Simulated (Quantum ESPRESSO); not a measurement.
## CdS (Hawleyite): mode Grüneisen parameters from a pressure series

How do the zone-centre modes of CdS (Hawleyite) shift under hydrostatic pressure?

Method: DFT LDA, scalar-relativistic, plane waves, GBRV ultrasoft pseudopotentials, in Quantum ESPRESSO 7.5.

**1. The relaxed structure**

The structure is cubic, space group F-43m (No. 216). The conventional cell has a = 5.749 Å, b = 5.749 Å, c = 5.749 Å, α = 90.00°, β = 90.00°, γ = 90.00°. Cd has 4 S at 2.49 Å nearest. S has 4 Cd at 2.49 Å nearest. Farther neighbours and most contacts between anions are not listed.

This is the cell after its relaxation at this level of theory, not the database cell from which that began.

**2. Runs at several pressures**

At each target pressure cell and atoms are relaxed, then the response at Γ is solved (no LO-TO term, no sum rule). Modes are followed by their symmetry labels, the optical ones numbered from below. Cutoff 50 Ry, k mesh 8×8×8. The relaxations use a cutoff a fifth higher.

From the response at 20 GPa:

Log:

```text
[banners, grids, parts of the stress and lines that vanish by symmetry left out]
Program PHONON v.7.5
     Reading xml data from directory:

[...]
Exchange-correlation= PZ
                           (   1   1   0   0   0   0   0)
[...]
kinetic-energy cut-off    =      50.0000  Ry
     charge density cut-off    =     400.0000  Ry
     convergence threshold     =      1.0E-18
[...]
Exchange-correlation= PZ
                           (   1   1   0   0   0   0   0)
[...]
q = (   0.0000000   0.0000000   0.0000000 )
     25 Sym.Ops. (with q -> -q+G )
     G cutoff =  528.4653  (  35845 G-vectors)     FFT grid: ( 45, 45, 45)
     G cutoff =  264.2326  (  12675 G-vectors)  smooth grid: ( 36, 36, 36)
     number of k points=    29
[...]
Mode symmetry, T_d (-43m)  point group:
[...]
Dielectric constant
[...]
End of electric fields calculation
          Dielectric constant in cartesian axis
          (       7.013875298      -0.000000000       0.000000000 )
          (      -0.000000000       7.013875298       0.000000000 )
          (      -0.000000000       0.000000000       7.013875298 )
          Effective charges (d Force / dE) in cartesian axis without acoustic sum rule applied (asr)
           atom    1  Cd    Mean Z*:        1.91759
      Ex  (        1.91759       -0.00000       -0.00000 )
      Ey  (       -0.00000        1.91759        0.00000 )
      Ez  (       -0.00000        0.00000        1.91759 )
           atom    2  S     Mean Z*:       -1.94083
      Ex  (       -1.94083        0.00000        0.00000 )
      Ey  (        0.00000       -1.94083        0.00000 )
      Ez  (        0.00000        0.00000       -1.94083 )
          Effective charges Sum: Mean:       -0.02323
[...]
Effective charges (d Force / dE) in cartesian axis with asr applied:
           atom    1  Cd    Mean Z*:        1.92921
[...]
atom    2  S     Mean Z*:       -1.92921
[...]
Representation #   1 modes #   1   2   3
[...]
End of self-consistent calculation
     Convergence has been achieved
     Representation #   2 modes #   4   5   6
[...]
End of self-consistent calculation
     Convergence has been achieved
[...]
Dielectric constant in cartesian axis
          (       7.013875298      -0.000000000       0.000000000 )
          (      -0.000000000       7.013875298       0.000000000 )
          (      -0.000000000       0.000000000       7.013875298 )
          Effective charges (d Force / dE) in cartesian axis without acoustic sum rule applied (asr)
           atom    1  Cd    Mean Z*:        1.91759
      Ex  (        1.91759       -0.00000       -0.00000 )
      Ey  (       -0.00000        1.91759        0.00000 )
      Ez  (       -0.00000        0.00000        1.91759 )
           atom    2  S     Mean Z*:       -1.94083
      Ex  (       -1.94083        0.00000        0.00000 )
      Ey  (        0.00000       -1.94083        0.00000 )
      Ez  (        0.00000        0.00000       -1.94083 )
          Effective charges Sum: Mean:       -0.02323
[...]
Effective charges (d Force / dE) in cartesian axis with asr applied:
           atom    1  Cd    Mean Z*:        1.92921
[...]
atom    2  S     Mean Z*:       -1.92921
[...]
q = (    0.000000000   0.000000000   0.000000000 )
[...]
freq (    1) =      -0.226323 [THz] =      -7.549325 [cm-1]
     freq (    2) =      -0.226323 [THz] =      -7.549325 [cm-1]
     freq (    3) =      -0.226323 [THz] =      -7.549325 [cm-1]
     freq (    4) =      10.129032 [THz] =     337.868155 [cm-1]
     freq (    5) =      10.129032 [THz] =     337.868155 [cm-1]
     freq (    6) =      10.129032 [THz] =     337.868155 [cm-1]
[...]
Mode symmetry, T_d (-43m)  point group:
     freq (   1-   3) =         -7.5  [cm-1]   --> T_2  G_15 P_4   I+R
     freq (   4-   6) =        337.9  [cm-1]   --> T_2  G_15 P_4   I+R

   JOB DONE.
```

The run near 16.3 GPa is held back.

```
pressure (GPa)  volume (Å³/atom)  T2 (cm⁻¹)
         -3.64            25.329     220.19
          0.29            23.747     248.28
          4.19            22.608     270.73
          8.21            21.683     290.55
         12.24            20.926     307.93
         16.26            20.287          ?
         20.28            19.735     337.87
```

**3. The fit**

With u = ln(V/V₀), counted from the first relaxed cell, a cubic through P(u) has the slope −B at u = 0, which gives B = 71 GPa. Polynomials ln ω = ln ω₀ − γ u + c u² + d u³ through the other rows give γ, and the pressure coefficient is dω/dP = γ ω₀ / B. The held-back run has u = -0.1575.

```
mode  ω₀ (cm⁻¹)      γ      c     d  dω/dP (cm⁻¹/GPa)  secant from -4 to 4 GPa  predicted at 16.3 GPa
  T2      248.3  1.802  -0.88  -0.7              6.34                     6.46                  323.6
```

**4. The run that was held back**

Log:

```text
[banners, grids, parts of the stress and lines that vanish by symmetry left out]
[banner, memory and clock lines left out]
Program PHONON v.7.5

[...]
Exchange-correlation= PZ
                           (   1   1   0   0   0   0   0)
[...]
kinetic-energy cut-off    =      50.0000  Ry
     charge density cut-off    =     400.0000  Ry
     convergence threshold     =      1.0E-18
[...]
Exchange-correlation= PZ
                           (   1   1   0   0   0   0   0)
[...]
q = (   0.0000000   0.0000000   0.0000000 )
     25 Sym.Ops. (with q -> -q+G )
     G cutoff =  538.2780  (  37117 G-vectors)     FFT grid: ( 48, 48, 48)
     G cutoff =  269.1390  (  13107 G-vectors)  smooth grid: ( 36, 36, 36)
     number of k points=    29
[...]
Mode symmetry, T_d (-43m)  point group:
[...]
Dielectric constant
[...]
End of electric fields calculation
          Dielectric constant in cartesian axis
          (       7.036220420       0.000000000      -0.000000000 )
          (      -0.000000000       7.036220420      -0.000000000 )
          (       0.000000000      -0.000000000       7.036220420 )
          Effective charges (d Force / dE) in cartesian axis without acoustic sum rule applied (asr)
           atom    1  Cd    Mean Z*:        1.95567
      Ex  (        1.95567       -0.00000       -0.00000 )
      Ey  (       -0.00000        1.95567        0.00000 )
      Ez  (       -0.00000        0.00000        1.95567 )
           atom    2  S     Mean Z*:       -1.97873
      Ex  (       -1.97873        0.00000        0.00000 )
[...]
Representation #   1 modes #   1   2   3
[...]
End of self-consistent calculation
     Convergence has been achieved
     Representation #   2 modes #   4   5   6
[...]
End of self-consistent calculation
     Convergence has been achieved
[...]
Dielectric constant in cartesian axis
          (       7.036220420       0.000000000      -0.000000000 )
          (      -0.000000000       7.036220420      -0.000000000 )
          (       0.000000000      -0.000000000       7.036220420 )
          Effective charges (d Force / dE) in cartesian axis without acoustic sum rule applied (asr)
           atom    1  Cd    Mean Z*:        1.95567
      Ex  (        1.95567       -0.00000       -0.00000 )
      Ey  (       -0.00000        1.95567        0.00000 )
      Ez  (       -0.00000        0.00000        1.95567 )
           atom    2  S     Mean Z*:       -1.97873
      Ex  (       -1.97873        0.00000        0.00000 )
      Ey  (        0.00000       -1.97873        0.00000 )
      Ez  (        0.00000        0.00000       -1.97873 )
          Effective charges Sum: Mean:       -0.02306
[...]
Effective charges (d Force / dE) in cartesian axis with asr applied:
           atom    1  Cd    Mean Z*:        1.96720
[...]
atom    2  S     Mean Z*:       -1.96720
[...]
q = (    0.000000000   0.000000000   0.000000000 )
[...]
freq (    1) =      -0.192772 [THz] =      -6.430169 [cm-1]
     freq (    2) =      -0.192772 [THz] =      -6.430169 [cm-1]
     freq (    3) =      -0.192772 [THz] =      -6.430169 [cm-1]
     freq (    4) =       9.701064 [THz] =     323.592673 [cm-1]
     freq (    5) =       9.701064 [THz] =     323.592673 [cm-1]
     freq (    6) =       9.701064 [THz] =     323.592673 [cm-1]
[...]
Mode symmetry, T_d (-43m)  point group:
     freq (   1-   3) =         -6.4  [cm-1]   --> T_2  G_15 P_4   I+R
     freq (   4-   6) =        323.6  [cm-1]   --> T_2  G_15 P_4   I+R
```

It gives 323.59 (T2) cm⁻¹; the miss is 0.01 cm⁻¹.

**5. Summary of results**

```json
{
  "pressure coefficient of T2": "6.34 cm⁻¹/GPa",
  "bulk modulus": "70.5 GPa"
}
```

What this shows: The T2 mode of CdS (Hawleyite) shifts by 6.3 cm⁻¹ a GPa at zero pressure. These are harmonic values at zero temperature for the structure held in this symmetry; a run at Γ can't show instabilities elsewhere in the zone, and a change of phase was not looked for.

Measured cost of this study's runs, whether or not they are used above (LDA, CdS, 2 atoms, k-mesh 8×8×8, cutoff 50 Ry), all on 4 MPI ranks of Arm Neoverse V1, shared host:

| program | run | runs | wall time |
| --- | --- | --- | --- |
| Quantum ESPRESSO's pw.x | SCF | 7 | 8.6 to 12 s each |
| Quantum ESPRESSO's ph.x | phonons by linear response | 7 | 2.1 to 2.4 min each |

Each time is that of one step. Some steps read the files of earlier runs, which need not all be listed here.

[Host names and launcher messages were left out of these logs when they were recorded.]

[Logs are printed without paths, hosts, clocks, repeated set-up lines and the standing remarks that a program may print on its own settings, such as how far it seeks lower states.]

[Hosts, paths, dates, database ids (printed as entryN), source tags and the programs' standing remarks are cut or masked in the printed files.]
